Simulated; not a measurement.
# V_O (site 1) in NbPO5 (P4/nmm), charge +1, part 2 of 2

Wanted: the geometry of V_O (site 1) at charge +1 in NbPO5 (P4/nmm), and the states that it brings. We take a cell of 56 host atoms with 1 O taken out.

Plane-wave PAW DFT, PBEsol; relaxation and single points of a defect supercell at fixed charge in a uniform background.

So far: The starting structure; Relaxation, PBEsol.

### 2. Relaxation, PBEsol (continued)

Level of this step: plane-wave PAW DFT, PBEsol; relaxation of all atoms of a defect supercell at fixed charge in a uniform background.

Relaxation path:

```
step  energy less that of the first step (eV)  largest force component (eV/Å)
   1                                   0.0000                          4.7171
   2                                  -1.8682                          2.7109
   3                                  -2.6649                          1.6907
   4                                  -2.8178                          0.7284
   5                                  -2.8852                          0.2281
   6                                  -2.8628                          0.3673
   7                                  -2.9240                          0.1133
   8                                  -2.9191                          0.2931
   9                                  -2.9345                          0.0737
  10                                  -2.9382                          0.0359
  11                                  -2.9384                          0.0290
  12                                  -2.9381                          0.0512
  13                                  -2.9386                          0.0138
```

Relaxation steps 6, 8, 12 were tried and not accepted.

The atoms that moved most (Å, from the sites as typed, ahead of the random displacement):

```
atom      dx      dy      dz  length
 O16  -0.341  -0.003   0.199   0.395
 O44  -0.236  -0.002  -0.047   0.240
Nb30   0.166  -0.006   0.107   0.197
 O37   0.157  -0.009  -0.049   0.165
 O40   0.143   0.007  -0.064   0.157
 O55   0.095  -0.008  -0.118   0.152
 O43   0.144   0.010  -0.007   0.145
 O53  -0.057   0.020   0.098   0.115
```

The largest force component ends at 0.0138 eV/Å, within the tolerance of 0.02 eV/Å. The energy fell by 2.94 eV, counted from the randomly displaced start.

Neighbours of the ideal centre at the end:

| atom | distance (Å) |
| --- | --- |
| P34 | 1.485 |
| Nb30 | 2.137 |
| O40 | 2.393 |
| O37 | 2.397 |
| O16 | 2.444 |
| O54 | 2.473 |
| O44 | 2.646 |
| O51 | 2.726 |
| O53 | 2.727 |

### 3. Levels and charges at this geometry

The relaxed structure is kept and the sampling changed to a 2×2×2 shifted mesh. This run also reports how far each state near the gap is spread, and the spin density at the nuclei.

The sampling is now a 2×2×2 shifted mesh.

The input, qp1_M1.point/input.yaml:

```yaml
crystal:
  checkpoint: "../qp1_M1.relax.run"
  host: checkpoint
total_charge: 1
basis:
  ecutwfc: 420
  xc_grid: 2
hamiltonian:
  xc: pbesol
kpoints:
  mp_grid: { grid: [2, 2, 2], shift: [0.5, 0.5, 0.5] }
magnetization:
  spin_polarized: true
  initial_magnetization: 1
  spin_locking: { lock_magnetization: hard }
scf:
  occupations: { method: fermi_dirac, width: 0.01 }
  max_iter: 80
output:
  forces: true
  eigenvalues: true
  charged_corrections:
    epsilon: [4.22, 4.22, 4.06]
    static_epsilon: [14.19, 14.19, 7.81]
    defect_position: [0.596732, 0.403268, 0.644884]
  eigenstates: { localisation: true }
  populations: true
  efg: {}
checkpoint:
  read: "../qp1_M1.relax.run"
  write: "../qp1_M1.point.run"
  compress: false
  write_wavefunctions: false
  write_every: 100000
```

The run is started by

```sh
> dft run input.yaml --threads 4 --pin off --max-ram 6594MiB --backend cpu --events-out ev --progress --plain --runs-dir out
```

Numbers of over 12 decimals in the logs are rounded to 6 here.

What it wrote:

```text
[...]
crystal.checkpoint: the structure is that of <dir>, a `relax` run, at its step 13: its result, under pbesol at a charge of 1 e; 55 atoms read, 0 with a starting moment; crystal.structure_sha256 for this input is
Nb: output.efg is read without spin–orbit coupling, which moves field gradients at and beside such atoms by some per cent and up to a factor of two; PAW files take it under magnetization.noncollinear and magnetization.spin_orbit
[...]
Crystal: 55 atoms, lattice volume = 677.446 Å³
Basis set: ecut = 420 eV, 13311 PW (Γ), exchange–correlation on 128×128×120 points (8 copies of the dense FFT grid, shifted against one another)
Bands: 244, of which v1, the nominal top of the filled ones, is band 189 counted from 1 (188 counted from 0)
Symmetry: 1 space group operations
[...]
k-points: 4 of 8 (time reversal used)
[...]
Stability of the state it starts from, as read at its close in the collinear treatment: not read negative (Ritz values of 1 − χ₀K, real part plus size of imaginary part, from 1.0 to 1.1, by its mixing steps under no symmetry); [...]
Starting moments: Σ|m| = 1 μB on 55 of 55 sites; this step starts from the density that it was given
[...]
iter 1 solved again at ethr=3.01e-5 eV; its pass at ethr=3.10e-3 eV (dr2=1.13e-1 eV) is discarded
[...]
SCF iter   9: F=-63800.865183 eV  HF=-63800.865183 eV  |F-HF|=3.81e-9  |Δ(HF+E_count)|=   1.53e-7  Δρ=1.45e-6 (↑1.43e-6 ↓1.45e-6)  dr2=6.41e-8  dr2_m=1.15e-10  M=1.000 μB ∫|m|=1.037 μB  ethr=2.65e-11  ⟨swp⟩=7.0  Hψ=6748  notcnv=0
SCF 1 converged in 9 iterations: F = -63800.865183 eV  dr2 = 6.41e-8
[...]
SCF converged after 9 iterations
[...]
Magnetization: 1.0000 μB (189.0000 up, 188.0000 down)
Absolute magnetization: 1.0445 μB (∫|ρ↑−ρ↓|, with the PAW one-centre terms)
[...]
Per-site moments (μB) at R_I (Å): [(0.00103214, 0.724270), (0.00251239, 0.739917), (1.9834712041852743e-5, 0.723895), [... 52 left out ...]
Free energy (F): -63800.865183 eV
[...]
Internal energy: -63800.865183 eV  (E = F + TS)
E sigma→0 (E₀):  -63800.865183 eV
Fermi energy:    6.914123 (↑ 7.554930, ↓ 6.470847) eV
[...]
--- Forces (eV/Å), atoms counted from 1 ---
  atom   1  Nb     0.40494268     0.05789728     0.46770633
  atom   2  Nb    -0.58413109     0.01192936    -0.04384504
  [... 6 atoms left out ...]
  atom   9  O     -0.01522204     0.00874513     0.01105699
  [... 6 atoms left out ...]
  atom  16  O      0.54869184    -0.00480280    -0.06135293
  [... 13 atoms left out ...]
  atom  30  Nb    -0.62918715     0.00756550     0.04121471
  [... 3 atoms left out ...]
  atom  34  P      0.04076243     0.00995343    -0.03677083
  [... 2 atoms left out ...]
  atom  37  O     -0.02421141    -0.01408878     0.04551768
  [... 2 atoms left out ...]
  atom  40  O     -0.01942839    -0.02020243     0.05104729
  [... 3 atoms left out ...]
  atom  44  O      0.55216180    -0.00173336     0.03993574
  [... 6 atoms left out ...]
  atom  51  O      0.02860307     0.00452803    -0.02357750
  [... 1 atom left out ...]
  atom  53  O      0.03086381    -0.01185027    -0.02443564
  atom  54  O     -0.03020422     0.00339816     0.01641235
  [... 1 atom left out ...]
  max |Σ_I F_I| component: 1.91e-4 eV/Å
--- PAW observables at the nuclei: V_zz in 10²¹ V/m², potentials from the cell's mean, atoms counted from 1 ---
  [... 16 lines on atoms farther from the defect left out ...]
  atom   9  O  V_zz =    +9.681942   η = 0.0756   by run symmetry: allowed
            electrostatic potential = -621.392970 V   contact ρ = 2142.055071 e/Å³   contact ρ_s (e/Å³): all electrons +0.015172, valence +0.018650
  [... 12 lines on atoms farther from the defect left out ...]
  atom  16  O  V_zz =    +3.004739   η = 0.8749   by run symmetry: allowed
[...]
atom  30  Nb V_zz =   +17.247424   η = 0.1958   by run symmetry: allowed
[...]
atom  34  P  V_zz =    -1.930549   η = 0.7420   by run symmetry: allowed
[...]
atom  37  O  V_zz =    +9.616117   η = 0.2946   by run symmetry: allowed
[...]
atom  40  O  V_zz =    +9.628811   η = 0.2875   by run symmetry: allowed
[...]
atom  44  O  V_zz =    +2.199027   η = 0.5999   by run symmetry: allowed
[...]
atom  51  O  V_zz =    +9.580323   η = 0.2501   by run symmetry: allowed
[...]
atom  53  O  V_zz =    +9.586257   η = 0.2494   by run symmetry: allowed
[...]
atom  54  O  V_zz =   +10.023515   η = 0.1650   by run symmetry: allowed
[...]
F Makov-Payne    = n/a  (the rows are of the electrons' constant alone; dft place-levels tells what screens the charge)
[...]
--- Band table (eV; the first three rows and the last of 8) ---
[...]
[... further k-points left out ...]
--- Löwdin populations: 55 sites ---
  site symbol       q [e]    m [muB]
     0     Nb     11.4275     0.0031
     1     Nb     11.4079     0.0058
  [... 6 atoms left out ...]
     8      O      6.6819     0.0019
  [... 6 atoms left out ...]
    15      O      6.4706     0.0040
  [... 13 atoms left out ...]
    29     Nb     11.4526     0.0652
  [... 3 atoms left out ...]
    33      P      3.2240     0.4870
  [... 2 atoms left out ...]
    36      O      6.6430     0.1078
  [... 2 atoms left out ...]
    39      O      6.6432     0.1040
  [... 3 atoms left out ...]
    43      O      6.5152     0.0072
  [... 6 atoms left out ...]
    50      O      6.6716     0.0038
  [... 1 atom left out ...]
    52      O      6.6700     0.0039
    53      O      6.6506     0.0635
  [... 1 atom left out ...]
  spilling = 0.010782 (of n_electrons = 377.000000)
```

Elapsed: 91 s, on 4 threads of Arm Neoverse V2, shared host; peak memory 3.5 GiB.

Under PBEsol at a 2×2×2 shifted mesh the largest force component on this structure is 0.63 eV/Å, so it isn't at rest in these settings.

States next to the filling edge at the first k-point, on the run's own zero (eigenstates.tsv). The participation number counts the atoms that a state is spread over, of 55; bands count from 0.

```csv
spin,band,energy (eV),occupation,participation,largest share on,share
down,182,5.077,1.00,28.7,O43,0.07
down,183,5.135,1.00,33.3,O23,0.05
down,184,5.229,1.00,27.0,O23,0.06
down,185,5.239,1.00,29.1,O17,0.07
down,186,5.297,1.00,30.5,O18,0.06
down,187,5.419,1.00,22.6,O17,0.07
down,188,7.523,0.00,5.1,P34,0.40
down,189,8.853,0.00,3.6,Nb30,0.50
down,190,8.916,0.00,8.9,Nb32,0.22
down,191,8.978,0.00,9.8,Nb2,0.26
down,192,9.030,0.00,9.8,Nb2,0.21
up,183,5.128,1.00,31.9,O51,0.05
up,184,5.223,1.00,26.6,O23,0.06
up,185,5.233,1.00,28.5,O17,0.07
up,186,5.290,1.00,29.8,O18,0.07
up,187,5.417,1.00,22.5,O17,0.07
up,188,6.298,1.00,4.9,P34,0.40
up,189,8.831,0.00,3.7,Nb30,0.50
up,190,8.895,0.00,8.1,Nb31,0.24
up,191,8.957,0.00,9.9,Nb29,0.22
up,192,9.018,0.00,8.2,Nb2,0.30
up,193,9.084,0.00,9.6,Nb3,0.23
```

Under PBEsol at the first k-point of a 2×2×2 shifted mesh, the highest filled state is spin up, spread over 5 of 55 atoms, and the lowest empty one, 1.22 eV above it, is spin down, spread over 5 of 55 atoms.

Valence electrons by atom (Löwdin), nearest atoms first, with the excess over far atoms of the same element, which can also hold differences between inequivalent host sites (the log counts sites from 0):

```
atom  distance from the centre (Å)  electrons  excess
 P34                          1.49      3.224   0.431
Nb30                          2.14     11.453   0.025
 O40                          2.39      6.643   0.001
 O37                          2.40      6.643   0.001
 O16                          2.44      6.471  -0.172
 O54                          2.47      6.651   0.008
 O44                          2.65      6.515  -0.127
 O51                          2.73      6.672   0.029
```

The largest moments in the atoms' spheres: O37 0.09, O40 0.09, P34 0.08, O54 0.06, Nb30 0.01, O44 0.01 μB.

Contact couplings A = (2/3) μ0 ge μB gN μN ρs / (2S h), for each element's most abundant magnetic isotope:

```csv
atom,isotope,distance from the centre (Å),contact spin density (e/Å³),A (MHz)
P34,31P,1.49,6.62,1777.8
Nb30,93Nb,2.14,0.479,77.8
O54,17O,2.47,0.693,-62.3
Nb29,93Nb,4.46,0.349,56.8
O40,17O,2.39,0.530,-47.6
O37,17O,2.40,0.508,-45.6
Nb32,93Nb,4.01,0.107,17.4
Nb31,93Nb,4.02,0.0924,15.0
P33,31P,5.31,0.0556,14.9
Nb2,93Nb,4.24,0.0498,8.1
```

### 4. A variation

The first relaxation is repeated from another random start, with a change in its input.

The input, qp1_M1.try0/input.yaml:

```yaml
crystal:
  lattice:
    - [6.44834413, 6.44834413, 0.0]
    - [-6.44834413, 6.44834413, 0.0]
    - [0.0, 0.0, 4.0730385]
  atoms:
    - { symbol: Nb, position: [0.25, 0.75, 0.22141406] }
    - { symbol: Nb, position: [0.75, 0.25, 0.22141406] }
    - { symbol: Nb, position: [0.25, 0.25, 0.77858594] }
    - { symbol: Nb, position: [0.75, 0.75, 0.77858594] }
    - { symbol: P, position: [0.0, 0.0, 0.5] }
    - { symbol: P, position: [0.5, 0.5, 0.5] }
    - { symbol: P, position: [0.0, 0.5, 0.5] }
    - { symbol: P, position: [0.5, 0.0, 0.5] }
    - { symbol: O, position: [0.40245817, 0.40245817, 0.7163047] }
    - { symbol: O, position: [0.90245817, 0.90245817, 0.7163047] }
    - { symbol: O, position: [0.09754183, 0.09754183, 0.7163047] }
    - { symbol: O, position: [0.59754183, 0.59754183, 0.7163047] }
    - { symbol: O, position: [0.25, 0.25, 0.21289873] }
    - { symbol: O, position: [0.75, 0.75, 0.21289873] }
    - { symbol: O, position: [0.25, 0.75, 0.78710127] }
    - { symbol: O, position: [0.75, 0.25, 0.78710127] }
    - { symbol: O, position: [0.09754183, 0.40245817, 0.7163047] }
    - { symbol: O, position: [0.59754183, 0.90245817, 0.7163047] }
    - { symbol: O, position: [0.40245817, 0.09754183, 0.7163047] }
    - { symbol: O, position: [0.90245817, 0.59754183, 0.7163047] }
    - { symbol: O, position: [0.09754183, 0.90245817, 0.2836953] }
    - { symbol: O, position: [0.59754183, 0.40245817, 0.2836953] }
    - { symbol: O, position: [0.40245817, 0.90245817, 0.2836953] }
    - { symbol: O, position: [0.90245817, 0.40245817, 0.2836953] }
    - { symbol: O, position: [0.09754183, 0.59754183, 0.2836953] }
    - { symbol: O, position: [0.59754183, 0.09754183, 0.2836953] }
    - { symbol: O, position: [0.40245817, 0.59754183, 0.2836953] }
    - { symbol: O, position: [0.90245817, 0.09754183, 0.2836953] }
  supercell: [1, 1, 2]
  defects: [{ vacancy: 49 }]
total_charge: 1
basis:
  ecutwfc: 420
  xc_grid: 2
hamiltonian:
  xc: pbesol
kpoints:
  mp_grid: { grid: [1, 1, 1] }
magnetization:
  spin_polarized: true
  initial_magnetization: 1
  spin_locking: { lock_magnetization: hard }
scf:
  occupations: { method: fixed }
  max_iter: 80
output:
  forces: true
  charged_corrections:
    epsilon: [4.22, 4.22, 4.06]
    static_epsilon: [14.19, 14.19, 7.81]
    defect_position: [0.596732, 0.403268, 0.644884]
relax:
  f_tol: 0.2
  max_steps: 40
  random_displacement: { amplitude: 0.05, seed: 8219 }
```

What it wrote:

```text
[...]
Crystal: 55 atoms, lattice volume = 677.446 Å³
Basis set: ecut = 420 eV, 13311 PW (Γ), exchange–correlation on 128×128×120 points (8 copies of the dense FFT grid, shifted against one another)
Bands: 244, of which v1, the nominal top of the filled ones, is band 189 counted from 1 (188 counted from 0)
Symmetry: 1 space group operations
k-points: 1
[...]
Starting moments: Σ|m| = 1 μB on 55 of 55 sites
[...]
SCF iter   1: F=—  HF=-63815.720336 eV  |F-HF|=—  |Δ(HF+E_count)|=         —  Δρ=5.47e-2 (↑5.32e-2 ↓5.47e-2)  dr2=7.25e1  dr2_m=1.55e-1  M=1.000 μB ∫|m|=1.046 μB  β_m=0.30  ethr=3.10e-3  ⟨swp⟩=6.0  Hψ=1500  notcnv=0  defer=102
[...]
SCF iter   9: F=-63796.960455 eV  HF=-63796.960443 eV  |F-HF|=1.23e-5  |Δ(HF+E_count)|=   9.74e-5  Δρ=5.89e-5 (↑5.79e-5 ↓5.89e-5)  dr2=8.93e-5  dr2_m=4.72e-7  M=1.000 μB ∫|m|=1.046 μB  ethr=2.65e-8  ⟨swp⟩=3.0  Hψ=1576  notcnv=0
SCF 1 converged in 9 iterations: F = -63796.960455 eV  dr2 = 8.93e-5
[...]
relax step   1: F+E_penalty+E_count = -63796.96045541 eV  Δ(F+E_penalty+E_count) = +0.000e0 eV  max|allowed force component| = 3.637e0 eV/Å  Δτ_max = 0.0000 Å  (9 SCF iters, dr2 threshold 1.00e-4 eV, accepted)
[...]
relax step   2: F+E_penalty+E_count = -63798.59793706 eV  Δ(F+E_penalty+E_count) = -1.637e0 eV  max|allowed force component| = 2.198e0 eV/Å  Δτ_max = 0.1948 Å  (7 SCF iters, dr2 threshold 1.00e-4 eV, accepted)
[...]
[... 3 atoms left out ...]
  atom  34  P      0.08006176     0.01059402    -0.07791764
  [... 2 atoms left out ...]
  atom  37  O     -0.00642776    -0.03121279     0.01480918
  [... 2 atoms left out ...]
  atom  40  O     -0.00830118     0.01475349     0.04171663
  [... 3 atoms left out ...]
  atom  44  O      0.01457915     0.01169471    -0.00446712
  [... 6 atoms left out ...]
  atom  51  O      0.00413817     0.00775510     0.00579469
  [... 1 atom left out ...]
  atom  53  O      0.00684882    -0.03818574     0.00345807
  atom  54  O     -0.05660615    -0.01685269    -0.01935884
  [... 1 atom left out ...]
  max |Σ_I F_I| component: 9.29e-5 eV/Å
[...]
--- Band table (eV) ---
[...]
--- Relaxed structure (6 steps of the walk, 6 accepted, 0 SCFs on fresh bases) ---
  F+E_penalty+E_count = -63799.44032203 eV   max|allowed force component| = 8.607e-2 eV/Å
  atoms:
    - { symbol: Nb, position: [0.250478, 0.750484, 0.107256] }
    - { symbol: Nb, position: [0.747097, 0.253762, 0.106223] }
[...]
- { symbol: O, position: [0.599770, 0.595851, 0.362427] }
[...]
- { symbol: O, position: [0.724830, 0.275984, 0.417217] }
[...]
- { symbol: Nb, position: [0.764052, 0.236829, 0.623093] }
[...]
- { symbol: P, position: [0.503752, 0.497095, 0.747257] }
    [... 2 atoms left out ...]
    - { symbol: O, position: [0.411840, 0.392611, 0.852039] }
    [... 2 atoms left out ...]
    - { symbol: O, position: [0.611848, 0.585823, 0.850758] }
    [... 3 atoms left out ...]
    - { symbol: O, position: [0.731626, 0.268507, 0.887198] }
    [... 6 atoms left out ...]
    - { symbol: O, position: [0.896525, 0.405209, 0.652247] }
    [... 1 atom left out ...]
    - { symbol: O, position: [0.597227, 0.102549, 0.651877] }
    - { symbol: O, position: [0.408900, 0.595422, 0.639344] }
    [... 1 atom left out ...]
[key lines of the parts left out:]
SCF converged after 9 iterations
Magnetization: 1.0000 μB (189.0000 up, 188.0000 down)
Free energy (F): -63799.440322 eV
Fermi energy:    6.294300 (↑ 6.294300, ↓ 5.513343) eV
```

Elapsed: 36 s, on 4 threads; peak memory 1.2 GiB.

What was changed: loose forces. The energy moves by 4.3 meV alone, so this change doesn't matter here.

### 5. Results

```yaml
charge: +1
total_moment: 1.00 μB, locked in the input
energy_gained_in_the_first_finished_relaxation_of_this_state_as_set_up: 2.94 eV, from the randomly displaced start
largest_displacement_from_the_ideal_sites: 0.39 Å
atoms_nearest_to_the_centre: P 1.49, Nb 2.14, O 2.39, O 2.40, O 2.44, O 2.47 Å
highest_filled_state_at_the_first_k_point: spin up, spread over 5 of 55 atoms
lowest_empty_state_at_the_first_k_point: 1.22 eV above it, spin down, spread over 5 of 55 atoms
```

What this shows: At charge +1 the cell relaxes by 2.94 eV from its start (a figure that depends in part on that start) in its first finished relaxation; after the last one (PBEsol) atoms stand up to 0.39 Å from the ideal sites; at the first k-point the highest filled state is spread over 5 of 55 atoms and the lowest empty one lies 1.22 eV above it. The energy fell by 2.939 eV from the randomly displaced start; against the sites as typed, O16 ends farthest off, by 0.39 Å. What this leaves open: the images are only 8.1 Å apart; PBEsol makes the gap too small and tends to spread out bound carriers; force components of up to 0.63 eV/Å remain in a run at the final settings.

[Logs are printed without paths, hosts, clocks, repeated set-up lines and the standing remarks that a program may print on its own settings, such as how far it seeks lower states.]

[Hosts, paths, dates, database ids (printed as entryN), source tags and the programs' standing remarks are cut or masked in the printed files.]

[A defect's name tells the site on which it was built; relaxed atoms can leave that site.]

[For some hosts the program warned that the k-mesh of the response run may be too coarse for force constants and the static dielectric constant; such warnings are not shown here.]
